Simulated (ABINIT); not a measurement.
Al2O3 (R-3), treated twice.

It takes space group R-3 (No. 148, trigonal). Conventional cell: a = 4.798 Å, b = 4.798 Å, c = 13.388 Å, α = 90.00°, β = 90.00°, γ = 120.00°. Nearest to Al lie 6 O at 1.91 Å. Nearest to Al lie 6 O at 1.92 Å. Al has 6 O at 1.83 to 2.00 Å nearest. Nearest to O lie 4 Al at 1.83 to 2.00 Å. Farther neighbours and most contacts between anions are not listed.

```
Al O
1.0
     2.39880    1.38495    4.46271
    -2.39880    1.38495    4.46271
     0.00000   -2.76990    4.46271
Al O
4 6
Cartesian
  0.0000 0.0000 0.0000
  0.0000 0.0000 6.6941
  0.0000 0.0000 9.2806
  0.0000 0.0000 4.1075
  0.6910 -1.2973 5.4640
  1.4690 -0.0502 7.9241
  -0.7780 -1.2471 7.9241
  0.7780 1.2471 5.4640
  -1.4690 0.0502 5.4640
  -0.6910 1.2973 7.9241
```

The cell and positions are those that the Materials Project relaxed with its own functionals (PBE, PBE+U or r2SCAN), kept fixed. This is not the form that Al2O3 usually takes at ambient conditions.

The first (ABINIT, G0W0 on LDA, norm-conserving files, 4×4×4 mesh, 63 bands, screening to 50.3 eV, Godby-Needs plasmon pole) moved the gap on the mesh from 6.03 eV to 8.68 eV.

What gap does the second give (ABINIT, G0W0 on LDA, norm-conserving files, 4×4×4 mesh, 171 bands, screening to 120.8 eV, Godby-Needs plasmon pole)?

8.54 eV, that is −0.14 eV from the first. More bands and a higher cutoff deepen the correlation part, unequally for the two edges.

Measured cost of this study's runs, whether or not they are used above (ABINIT, LDA, Al2O3, 10 atoms, cutoff 36 Ha), all on 4 MPI ranks of Arm Neoverse V2, shared host:

| run | k-mesh | bands | screening cutoff | frequencies | wall time |
| --- | --- | --- | --- | --- | --- |
| SCF | 6×6×6 | – | – | – | 1.8 min |
| states at fixed density | 4×4×4 | 376 | – | – | 9.8 min |
| screening | 4×4×4 | 63 | 1.9 Ha | plasmon pole | 2.4 min |
| G0W0 self-energy | 4×4×4 | 63 | 1.9 Ha | plasmon pole | 16 s |
| screening | 4×4×4 | 171 | 4.4 Ha | plasmon pole | 12 min |
| G0W0 self-energy | 4×4×4 | 171 | 4.4 Ha | plasmon pole | 89 s |

Each time is that of one step. Some steps read the files of earlier runs, which need not all be listed here.

[Paths, hosts, dates, memory and timing lines, banners, echoed tables and standing remarks are left out of the program output.]

[Logs are printed without paths, hosts, clocks, repeated set-up lines and the standing remarks that a program may print on its own settings, such as how far it seeks lower states.]

[Runs of the session that timed out or met a known fault of the program may be left out.]

[Hosts, paths, dates, database ids (printed as entryN), source tags and the programs' standing remarks are cut or masked in the printed files.]

[G0W0 gaps are taken among the corrected bands and points alone; a level outside them can change the order at an edge.]

[Where the unnamed code stands beside ABINIT at settings called matched, ABINIT's density can come from a denser mesh and the files from another edition; pairs whose starting gaps differed by over 0.03 eV were left out, so agreement reads better than it is.]
